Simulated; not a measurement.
# Angle-resolved view of trilayer T-HfS2, part 3 of 4

Wanted: the bands by layer, the work function or ionisation potential, and valence spectra of trilayer T-HfS2. Spin–orbit coupling is left out of the bands unless a step names it.

DFT, PBEsol, plane-wave PAW, default files, scalar-relativistic.

So far, gap on the k-mesh (eV): step 2 (relaxing the atoms) 1.06; step 3 (bands by layer) 1.03.

**4. Field of 0.05 V/Å**

A field of 0.05 V/Å is put across the sheets, as a gate would, with the atoms held; the dipole correction keeps the images out.

The input, input.yaml:

```yaml
crystal:
  lattice:
    - [3.6396641799, 0.0, 0.0]
    - [-1.81983209, 3.1520416411, 0.0]
    - [0.0, 0.0, 29.9699311543]
  atoms:
    - { symbol: S, position: [0.3333333333, 0.6666666667, 0.7318423938] }
    - { symbol: Hf, position: [0.0, 0.0, 0.6844615556] }
    - { symbol: S, position: [0.6666666667, 0.3333333333, 0.6371094128] }
    - { symbol: S, position: [0.3333333333, 0.6666666667, 0.5472588999] }
    - { symbol: Hf, position: [0.0, 0.0, 0.5] }
    - { symbol: S, position: [0.6666666667, 0.3333333333, 0.4527411001] }
    - { symbol: S, position: [0.3333333333, 0.6666666667, 0.3628905872] }
    - { symbol: Hf, position: [0.0, 0.0, 0.3155384444] }
    - { symbol: S, position: [0.6666666667, 0.3333333333, 0.2681576062] }
kpoints:
  mp_grid: { grid: [12, 12, 1] }
  band_path:
    path:
      - [0.3333333333333, 0.3333333333333, 0.0]
      - [0.0, 0.0, 0.0]
      - [0.5, 0.0, 0.0]
      - [0.3333333333333, 0.3333333333333, 0.0]
    npoints: 16
scf:
  occupations: { method: fermi_dirac, width: 0.02 }
  n_extra_bands: 12
hamiltonian:
  xc: pbesol
  pseudopotentials: { kind: paw }
output:
  forces: true
  write_potential: true
  volumetric_format: []
  fatbands: true
efield:
  axis: 3
  dipole_correction: true
  amplitude: 0.05
```

On the command line:

```
$ dft run input.yaml --threads 4 --pin off --max-ram 11264MiB --backend cpu --events-out ev --progress --plain --runs-dir out
```

Numbers of over 12 decimals in the logs are rounded to 6 here.

What it wrote:

```text
[...]
Crystal: 9 atoms, lattice volume = 343.826 Å³
Basis set: ecut = 420 eV, 6641 PW (Γ), exchange–correlation on 50×50×432 points (8 copies of the dense FFT grid, shifted against one another)
Bands: 69, of which v1, the nominal top of the filled ones, is band 57 counted from 1 (56 counted from 0)
Symmetry: 6 space group operations
k-points: 19 of 144 (time reversal used)
[...]
SCF iter   1: F=—  HF=-52120.036654 eV  |F-HF|=—  |Δ(HF+E_count)|=         —  Δρ=3.86e-2  dr2=7.84e0  ethr=3.10e-3  p=0.051 e·Å  D=2.66e-2 V/Å  ΔV_dip=-0.80 eV  dr2_dipole=4.39e-4  V_vac-E_F(+/−)=6.96/6.45 eV  ⟨swp⟩=6.9  Hψ=5425  notcnv=0  defer=1
efield: sawtooth ramp at fractional position 0.9500 (placed from the atoms, in the widest stretch of the axis that holds none; the zero of the levels goes with the place), width 0.1000; the density the first Hamiltonian is built on has a dipole p = 0.051 e·Å; the dipole correction subtracts the counter field D = 2.66e-2 V/Å, which shifts the + side's vacuum level by -0.80 eV against the − side's; the planar-averaged density in the ramp window peaks in size at 3.8e-8 e/Å³
[...]
SCF iter   2: F=—  HF=-52117.852781 eV  |F-HF|=—  |Δ(HF+E_count)|=    2.18e0  Δρ=1.59e-2  dr2=9.13e-1  ethr=3.10e-3  p=0.045 e·Å  D=2.36e-2 V/Å  ΔV_dip=-0.71 eV  dr2_dipole=1.95e-5  V_vac-E_F(+/−)=6.66/6.05 eV  ⟨swp⟩=3.9  Hψ=2861  notcnv=0  defer=60
[...]
SCF iter  11: F=-52117.601241 eV  HF=-52117.601241 eV  |F-HF|=1.66e-8  |Δ(HF+E_count)|=   1.09e-7  Δρ=2.17e-6  dr2=3.57e-8  ethr=8.77e-11  p=0.044 e·Å  D=2.33e-2 V/Å  ΔV_dip=-0.70 eV  dr2_dipole=9.15e-10  V_vac-E_F(+/−)=5.99/5.38 eV  ⟨swp⟩=20.0  Hψ=10930  notcnv=0
SCF 1 converged in 11 iterations: F = -52117.601241 eV  dr2 = 3.57e-8
[...]
efield: sawtooth ramp at fractional position 0.9500 (kept from the solve that this one continues, or follows in the run), width 0.1000; the density the first Hamiltonian is built on has a dipole p = 0.044 e·Å; the dipole correction subtracts the counter field D = 2.33e-2 V/Å, which shifts the + side's vacuum level by -0.70 eV against the − side's; the planar-averaged density in the ramp window peaks in size at 8.2e-8 e/Å³
SCF converged after 11 iterations
Free energy (F): -52117.601241 eV
[...]
Internal energy: -52117.601241 eV  (E = F + TS)
E sigma→0 (E₀):  -52117.601241 eV
Fermi energy:    3.203310 eV
Dipole field:    D = 0.023300 V/Å  (p = 0.044272 e·Å, saw-weighted, corrected)
Work function:   not extracted (applied field tilts the vacuum); planar V_es + V_field profile in the machine report
Levels:          The Fermi level and band energies are counted from a zero that moves with the ramp; work functions are not
[...]
--- Forces (eV/Å), atoms counted from 1 ---
  atom   1  S      0.00000000     0.00000000     0.06258576
  atom   2  Hf     0.00000000    -0.00000000     0.09928008
  atom   3  S      0.00000000    -0.00000000     0.01879270
  atom   4  S      0.00000000     0.00000000    -0.00204154
  atom   5  Hf     0.00000000     0.00000000     0.01630044
  atom   6  S      0.00000000    -0.00000000    -0.01425607
  atom   7  S     -0.00000000     0.00000000    -0.03561834
  atom   8  Hf    -0.00000000     0.00000000    -0.06250182
  atom   9  S      0.00000000    -0.00000000    -0.08252710
  max |Σ_I F_I| component: 1.41e-5 eV/Å
--- Band table (eV; the first three rows and the last of 19) ---
  k-point 0: bands = [... 53 lower, 2.4636, 2.5586, 2.5586, 2.6587, 4.4310, 4.4310, 4.4789, 4.4789, ... 8 higher]
  k-point 1: bands = [... 53 lower, 2.1284, 2.2572, 2.3640, 2.6912, 4.4599, 4.5195, 4.5849, 4.6905, ... 8 higher]
  k-point 2: bands = [... 53 lower, 1.8661, 1.9854, 2.1788, 2.5892, 4.3210, 4.3855, 4.4485, 5.2349, ... 8 higher]
  k-point 18: bands = [... 53 lower, 0.7227, 0.8722, 0.8842, 1.0240, 5.0336, 5.1674, 5.2819, 5.9576, ... 8 higher]
```

Run time: 43 s. Hardware: 4 threads of Arm Neoverse V2, shared host; peak memory 1.1 GiB; 2.8 min of CPU time.

This step gave:

| Quantity | Value |
| --- | --- |
| free energy | -52117.6012 eV |
| Fermi energy | 3.203 eV |
| symmetry operations | 6 |
| gap on the k-mesh | 1.015 eV |
| gap on the path | 1.015 eV |
| least direct gap on the path | 1.733 eV |
| valence top on path | 1.00e-4 eV |
| dipole of the cell along the normal | 0.044 e*A |

Electronic bands along the path, in eV, zero at the valence-band maximum; v1 is the highest filled band, c1 the lowest empty one:

```csv
point,v4,v3,v2,v1,c1,c2,c3,c4
K,-1.97,-1.82,-1.81,-1.67,2.34,2.48,2.59,3.27
halfway,-1.72,-0.79,-0.71,-0.63,2.05,2.17,2.27,2.38
Γ,-0.23,-0.13,-0.13,-0.03,1.74,1.74,1.79,1.79
halfway,-1.02,-0.93,-0.66,-0.34,1.40,1.45,1.50,3.04
M,-1.40,-1.30,-1.15,-0.90,1.01,1.05,1.11,3.82
halfway,-1.84,-1.70,-1.48,-1.23,1.78,1.89,1.98,3.52
K,-1.97,-1.82,-1.81,-1.67,2.34,2.48,2.59,3.27
```

Side by side:

```
              quantity  this run  base run  difference
gap on the k-mesh (eV)    1.0150    1.0345     -0.0194
```

The path shows an indirect gap of 1.01 eV (valence top between K and Γ, conduction bottom at M). The least direct gap is 1.73 eV.

**5. Field of 0.1 V/Å**

A field of 0.1 V/Å is put across the sheets, as a gate would, with the atoms held; the dipole correction keeps the images out.

input.yaml, as its differences from that of step 4:

```diff
@@ -38,2 +38,2 @@
   dipole_correction: true
-  amplitude: 0.05
+  amplitude: 0.1
```

What it wrote:

```text
[...]
Crystal: 9 atoms, lattice volume = 343.826 Å³
Basis set: ecut = 420 eV, 6641 PW (Γ), exchange–correlation on 50×50×432 points (8 copies of the dense FFT grid, shifted against one another)
Bands: 69, of which v1, the nominal top of the filled ones, is band 57 counted from 1 (56 counted from 0)
Symmetry: 6 space group operations
k-points: 19 of 144 (time reversal used)
[...]
SCF iter   1: F=—  HF=-52120.040300 eV  |F-HF|=—  |Δ(HF+E_count)|=         —  Δρ=3.86e-2  dr2=7.84e0  ethr=3.10e-3  p=0.101 e·Å  D=5.32e-2 V/Å  ΔV_dip=-1.60 eV  dr2_dipole=1.74e-3  V_vac-E_F(+/−)=7.21/6.17 eV  ⟨swp⟩=6.9  Hψ=5446  notcnv=0  defer=1
[...]
SCF iter  11: F=-52117.604565 eV  HF=-52117.604565 eV  |F-HF|=1.27e-8  |Δ(HF+E_count)|=   9.27e-8  Δρ=2.38e-6  dr2=4.26e-8  ethr=8.77e-11  p=0.089 e·Å  D=4.67e-2 V/Å  ΔV_dip=-1.40 eV  dr2_dipole=6.70e-10  V_vac-E_F(+/−)=6.30/5.07 eV  ⟨swp⟩=20.7  Hψ=11363  notcnv=0
SCF 1 converged in 11 iterations: F = -52117.604565 eV  dr2 = 4.26e-8
[...]
SCF converged after 11 iterations
Free energy (F): -52117.604565 eV
[...]
Internal energy: -52117.604565 eV  (E = F + TS)
E sigma→0 (E₀):  -52117.604565 eV
Fermi energy:    3.186926 eV
Dipole field:    D = 0.046634 V/Å  (p = 0.088609 e·Å, saw-weighted, corrected)
Work function:   not extracted (applied field tilts the vacuum); planar V_es + V_field profile in the machine report
[...]
--- Forces (eV/Å), atoms counted from 1 ---
  atom   1  S     -0.00000000     0.00000000     0.05280371
  atom   2  Hf     0.00000000    -0.00000000     0.11777554
  atom   3  S      0.00000000    -0.00000000     0.01013637
  atom   4  S     -0.00000000     0.00000000    -0.01001228
  atom   5  Hf     0.00000000     0.00000000     0.03261165
  atom   6  S      0.00000000    -0.00000000    -0.02259548
  atom   7  S     -0.00000000     0.00000000    -0.04381416
  atom   8  Hf    -0.00000000     0.00000000    -0.04417814
  atom   9  S      0.00000000    -0.00000000    -0.09271466
  max |Σ_I F_I| component: 1.26e-5 eV/Å
--- Band table (eV; the first three rows and the last of 19) ---
  k-point 0: bands = [... 53 lower, 2.4516, 2.5888, 2.5888, 2.6617, 4.3942, 4.3942, 4.4755, 4.4755, ... 8 higher]
  k-point 1: bands = [... 53 lower, 2.1301, 2.2470, 2.3911, 2.6949, 4.4267, 4.5154, 4.6218, 4.6547, ... 8 higher]
  k-point 2: bands = [... 53 lower, 1.8575, 2.0097, 2.1793, 2.5951, 4.2881, 4.3812, 4.4851, 5.1936, ... 8 higher]
  k-point 18: bands = [... 53 lower, 0.7205, 0.8795, 0.9035, 1.0334, 5.0152, 5.1617, 5.3055, 5.9365, ... 8 higher]
```

Run time: 43 s. Hardware: 4 threads; peak memory 1.1 GiB.

Numbers from this step:

```
free energy                         : -52117.6046 eV
Fermi energy                        : 3.187 eV
gap on the k-mesh                   : 0.9726 eV
gap on the path                     : 0.9726 eV
least direct gap on the path        : 1.691 eV
valence top on path                 : 0 eV
dipole of the cell along the normal : 0.089 e*A
```

The electronic bands at the labelled points (eV, zero at the valence-band maximum; v1 is the highest filled band, c1 the lowest empty one):

```csv
point,v4,v3,v2,v1,c1,c2,c3,c4
K,-1.97,-1.81,-1.79,-1.66,2.32,2.47,2.61,3.24
halfway,-1.69,-0.82,-0.72,-0.60,2.03,2.16,2.28,2.36
Γ,-0.24,-0.11,-0.11,-0.03,1.70,1.70,1.78,1.78
halfway,-1.00,-0.94,-0.66,-0.34,1.35,1.44,1.54,3.00
M,-1.41,-1.31,-1.14,-0.90,0.97,1.05,1.15,3.77
halfway,-1.83,-1.72,-1.49,-1.22,1.76,1.88,2.00,3.48
K,-1.97,-1.81,-1.79,-1.66,2.32,2.47,2.61,3.24
```

The two runs compared:

| quantity | this run | base run | difference |
| --- | --- | --- | --- |
| gap on the k-mesh (eV) | 0.97258 | 1.0345 | -0.0619 |

The two runs differ clearly in the gap on the k-mesh: 0.973 eV against 1.03 eV.

**6. Field of 0.2 V/Å**

A field of 0.2 V/Å is put across the sheets, as a gate would, with the atoms held; the dipole correction keeps the images out.

input.yaml, as its differences from that of step 5:

```diff
@@ -38,2 +38,2 @@
   dipole_correction: true
-  amplitude: 0.1
+  amplitude: 0.2
```

What it wrote:

```text
[...]
Crystal: 9 atoms, lattice volume = 343.826 Å³
Basis set: ecut = 420 eV, 6641 PW (Γ), exchange–correlation on 50×50×432 points (8 copies of the dense FFT grid, shifted against one another)
Bands: 69, of which v1, the nominal top of the filled ones, is band 57 counted from 1 (56 counted from 0)
Symmetry: 6 space group operations
k-points: 19 of 144 (time reversal used)
[...]
SCF iter   1: F=—  HF=-52120.054872 eV  |F-HF|=—  |Δ(HF+E_count)|=         —  Δρ=3.86e-2  dr2=7.85e0  ethr=3.10e-3  p=0.202 e·Å  D=1.06e-1 V/Å  ΔV_dip=-3.19 eV  dr2_dipole=6.94e-3  V_vac-E_F(+/−)=7.69/5.62 eV  ⟨swp⟩=7.1  Hψ=5453  notcnv=0  defer=1
[...]
SCF iter  11: F=-52117.617865 eV  HF=-52117.617865 eV  |F-HF|=5.96e-8  |Δ(HF+E_count)|=   1.69e-7  Δρ=2.83e-6  dr2=7.74e-8  ethr=8.77e-11  p=0.177 e·Å  D=9.33e-2 V/Å  ΔV_dip=-2.80 eV  dr2_dipole=8.14e-13  V_vac-E_F(+/−)=6.92/4.46 eV  ⟨swp⟩=20.8  Hψ=11639  notcnv=0
SCF 1 converged in 11 iterations: F = -52117.617865 eV  dr2 = 7.74e-8
[...]
SCF converged after 11 iterations
Free energy (F): -52117.617865 eV
[...]
Internal energy: -52117.617865 eV  (E = F + TS)
E sigma→0 (E₀):  -52117.617865 eV
Fermi energy:    3.152362 eV
Dipole field:    D = 0.093334 V/Å  (p = 0.177345 e·Å, saw-weighted, corrected)
Work function:   not extracted (applied field tilts the vacuum); planar V_es + V_field profile in the machine report
[...]
--- Forces (eV/Å), atoms counted from 1 ---
  atom   1  S     -0.00000000     0.00000000     0.03357971
  atom   2  Hf     0.00000000     0.00000000     0.15483473
  atom   3  S      0.00000000    -0.00000000    -0.00746959
  atom   4  S     -0.00000000     0.00000000    -0.02561126
  atom   5  Hf     0.00000000     0.00000000     0.06519196
  atom   6  S      0.00000000    -0.00000000    -0.03958070
  atom   7  S      0.00000000     0.00000000    -0.05987919
  atom   8  Hf    -0.00000000     0.00000000    -0.00765515
  atom   9  S      0.00000000    -0.00000000    -0.11341972
  max |Σ_I F_I| component: 9.21e-6 eV/Å
--- Band table (eV; the first three rows and the last of 19) ---
  k-point 0: bands = [... 53 lower, 2.4377, 2.6638, 2.6638, 2.6735, 4.3106, 4.3106, 4.4736, 4.4736, ... 8 higher]
  k-point 1: bands = [... 53 lower, 2.1653, 2.2331, 2.4623, 2.7095, 4.3456, 4.5127, 4.5716, 4.7034, ... 8 higher]
  k-point 2: bands = [... 53 lower, 1.8439, 2.0771, 2.1813, 2.6181, 4.2075, 4.3784, 4.5664, 5.1073, ... 8 higher]
  k-point 18: bands = [... 53 lower, 0.7137, 0.9135, 0.9620, 1.0681, 4.9549, 5.1531, 5.3722, 5.8762, ... 8 higher]
```

The job ended after 44 s (4 threads; peak memory 1.1 GiB).

Numbers from this step:

* free energy: -52117.6179 eV
* Fermi energy: 3.152 eV
* gap on the k-mesh: 0.8728 eV
* gap on the path: 0.873 eV
* least direct gap on the path: 1.574 eV
* valence top on path: -2.00e-4 eV
* dipole of the cell along the normal: 0.177 e*A

Electronic bands along the path, in eV, zero at the valence-band maximum; v1 is the highest filled band, c1 the lowest empty one:

```csv
point,v4,v3,v2,v1,c1,c2,c3,c4
K,-2.00,-1.80,-1.75,-1.64,2.25,2.44,2.66,3.17
halfway,-1.62,-0.91,-0.74,-0.54,1.95,2.13,2.26,2.36
Γ,-0.27,-0.05,-0.05,-0.04,1.60,1.60,1.76,1.76
halfway,-0.99,-0.95,-0.68,-0.32,1.25,1.43,1.61,2.91
M,-1.42,-1.34,-1.09,-0.89,0.87,1.03,1.22,3.67
halfway,-1.80,-1.77,-1.49,-1.20,1.67,1.86,2.06,3.39
K,-2.00,-1.80,-1.75,-1.64,2.25,2.44,2.66,3.17
```

Side by side:

| quantity | this run | base run | difference |
| --- | --- | --- | --- |
| gap on the k-mesh (eV) | 0.87279 | 1.0345 | -0.162 |

The two runs differ clearly in the gap on the k-mesh: 0.873 eV against 1.03 eV.

**7. Field of 0.3 V/Å**

A field of 0.3 V/Å is put across the sheets, as a gate would, with the atoms held; the dipole correction keeps the images out.

input.yaml, as its differences from that of step 6:

```diff
@@ -38,2 +38,2 @@
   dipole_correction: true
-  amplitude: 0.2
+  amplitude: 0.3
```

What it wrote:

```text
[...]
Crystal: 9 atoms, lattice volume = 343.826 Å³
Basis set: ecut = 420 eV, 6641 PW (Γ), exchange–correlation on 50×50×432 points (8 copies of the dense FFT grid, shifted against one another)
Bands: 69, of which v1, the nominal top of the filled ones, is band 57 counted from 1 (56 counted from 0)
Symmetry: 6 space group operations
k-points: 19 of 144 (time reversal used)
[...]
SCF iter   1: F=—  HF=-52120.078212 eV  |F-HF|=—  |Δ(HF+E_count)|=         —  Δρ=3.86e-2  dr2=7.85e0  ethr=3.10e-3  p=0.303 e·Å  D=1.60e-1 V/Å  ΔV_dip=-4.79 eV  dr2_dipole=1.56e-2  V_vac-E_F(+/−)=8.18/5.07 eV  ⟨swp⟩=7.0  Hψ=5454  notcnv=0  defer=1
[...]
SCF iter  11: F=-52117.640036 eV  HF=-52117.640036 eV  |F-HF|=5.71e-8  |Δ(HF+E_count)|=   1.94e-7  Δρ=3.07e-6  dr2=7.65e-8  ethr=8.77e-11  p=0.266 e·Å  D=1.40e-1 V/Å  ΔV_dip=-4.20 eV  dr2_dipole=7.14e-10  V_vac-E_F(+/−)=7.53/3.84 eV  ⟨swp⟩=21.1  Hψ=11829  notcnv=0
SCF 1 converged in 11 iterations: F = -52117.640036 eV  dr2 = 7.65e-8
[...]
SCF converged after 11 iterations
Free energy (F): -52117.640036 eV
[...]
Internal energy: -52117.640036 eV  (E = F + TS)
E sigma→0 (E₀):  -52117.640036 eV
Fermi energy:    3.124989 eV
Dipole field:    D = 0.140068 V/Å  (p = 0.266145 e·Å, saw-weighted, corrected)
Work function:   not extracted (applied field tilts the vacuum); planar V_es + V_field profile in the machine report
[...]
--- Forces (eV/Å), atoms counted from 1 ---
  atom   1  S     -0.00000000     0.00000000     0.01497157
  atom   2  Hf     0.00000000     0.00000000     0.19193366
  atom   3  S      0.00000000    -0.00000000    -0.02553767
  atom   4  S     -0.00000000     0.00000000    -0.04066417
  atom   5  Hf     0.00000000     0.00000000     0.09766791
  atom   6  S      0.00000000    -0.00000000    -0.05701400
  atom   7  S     -0.00000000     0.00000000    -0.07534653
  atom   8  Hf    -0.00000000     0.00000000     0.02863598
  atom   9  S      0.00000000    -0.00000000    -0.13467549
  max |Σ_I F_I| component: 2.87e-5 eV/Å
--- Band table (eV; the first three rows and the last of 19) ---
  k-point 0: bands = [... 53 lower, 2.4316, 2.6926, 2.7442, 2.7442, 4.2245, 4.2245, 4.4721, 4.4721, ... 8 higher]
  k-point 1: bands = [... 53 lower, 2.2264, 2.2289, 2.5408, 2.7331, 4.2604, 4.4857, 4.5110, 4.7325, ... 8 higher]
  k-point 2: bands = [... 53 lower, 1.8367, 2.1536, 2.1837, 2.6538, 4.1223, 4.3767, 4.6497, 5.0204, ... 8 higher]
  k-point 18: bands = [... 53 lower, 0.7210, 0.9627, 1.0363, 1.1182, 4.8800, 5.1485, 5.4483, 5.8037, ... 8 higher]
```

It took 44 s on 4 threads; peak memory 1.1 GiB; 2.9 min of CPU time.

Numbers from this step:

| Item | Value |
| --- | --- |
| free energy | -52117.6400 eV |
| Fermi energy | 3.125 eV |
| gap on the k-mesh | 0.7516 eV |
| gap on the path | 0.7515 eV |
| least direct gap on the path | 1.440 eV |
| valence top on path | 0 eV |
| dipole of the cell along the normal | 0.266 e*A |

The electronic bands at the labelled points (eV, zero at the valence-band maximum; v1 is the highest filled band, c1 the lowest empty one):

| point | v4 | v3 | v2 | v1 | c1 | c2 | c3 | c4 |
| --- | --- | --- | --- | --- | --- | --- | --- | --- |
| K | -2.02 | -1.78 | -1.71 | -1.63 | 2.14 | 2.40 | 2.70 | 3.06 |
| halfway | -1.58 | -1.02 | -0.77 | -0.49 | 1.84 | 2.08 | 2.17 | 2.38 |
| Γ | -0.31 | -0.05 | 0.00 | 0.00 | 1.48 | 1.48 | 1.73 | 1.73 |
| halfway | -1.08 | -0.91 | -0.71 | -0.31 | 1.13 | 1.39 | 1.66 | 2.79 |
| M | -1.46 | -1.39 | -1.06 | -0.90 | 0.75 | 0.99 | 1.27 | 3.55 |
| halfway | -1.86 | -1.78 | -1.52 | -1.19 | 1.56 | 1.82 | 2.11 | 3.27 |
| K | -2.02 | -1.78 | -1.71 | -1.63 | 2.14 | 2.40 | 2.70 | 3.06 |

Side by side:

```
              quantity  this run  base run  difference
gap on the k-mesh (eV)   0.75155    1.0345      -0.283
```

One result that differs is the gap on the k-mesh, 0.752 eV against 1.03 eV.

[end of part 3 of 4]

[Logs are printed without paths, hosts, clocks, repeated set-up lines and the standing remarks that a program may print on its own settings, such as how far it seeks lower states.]

[Hosts, paths, dates, database ids (printed as entryN), source tags and the programs' standing remarks are cut or masked in the printed files.]

[Maps of the electrostatic potential energy from the program leave out the sawtooth potential of an applied field or a dipole correction, so their vacuum need not be flat; work functions include it.]
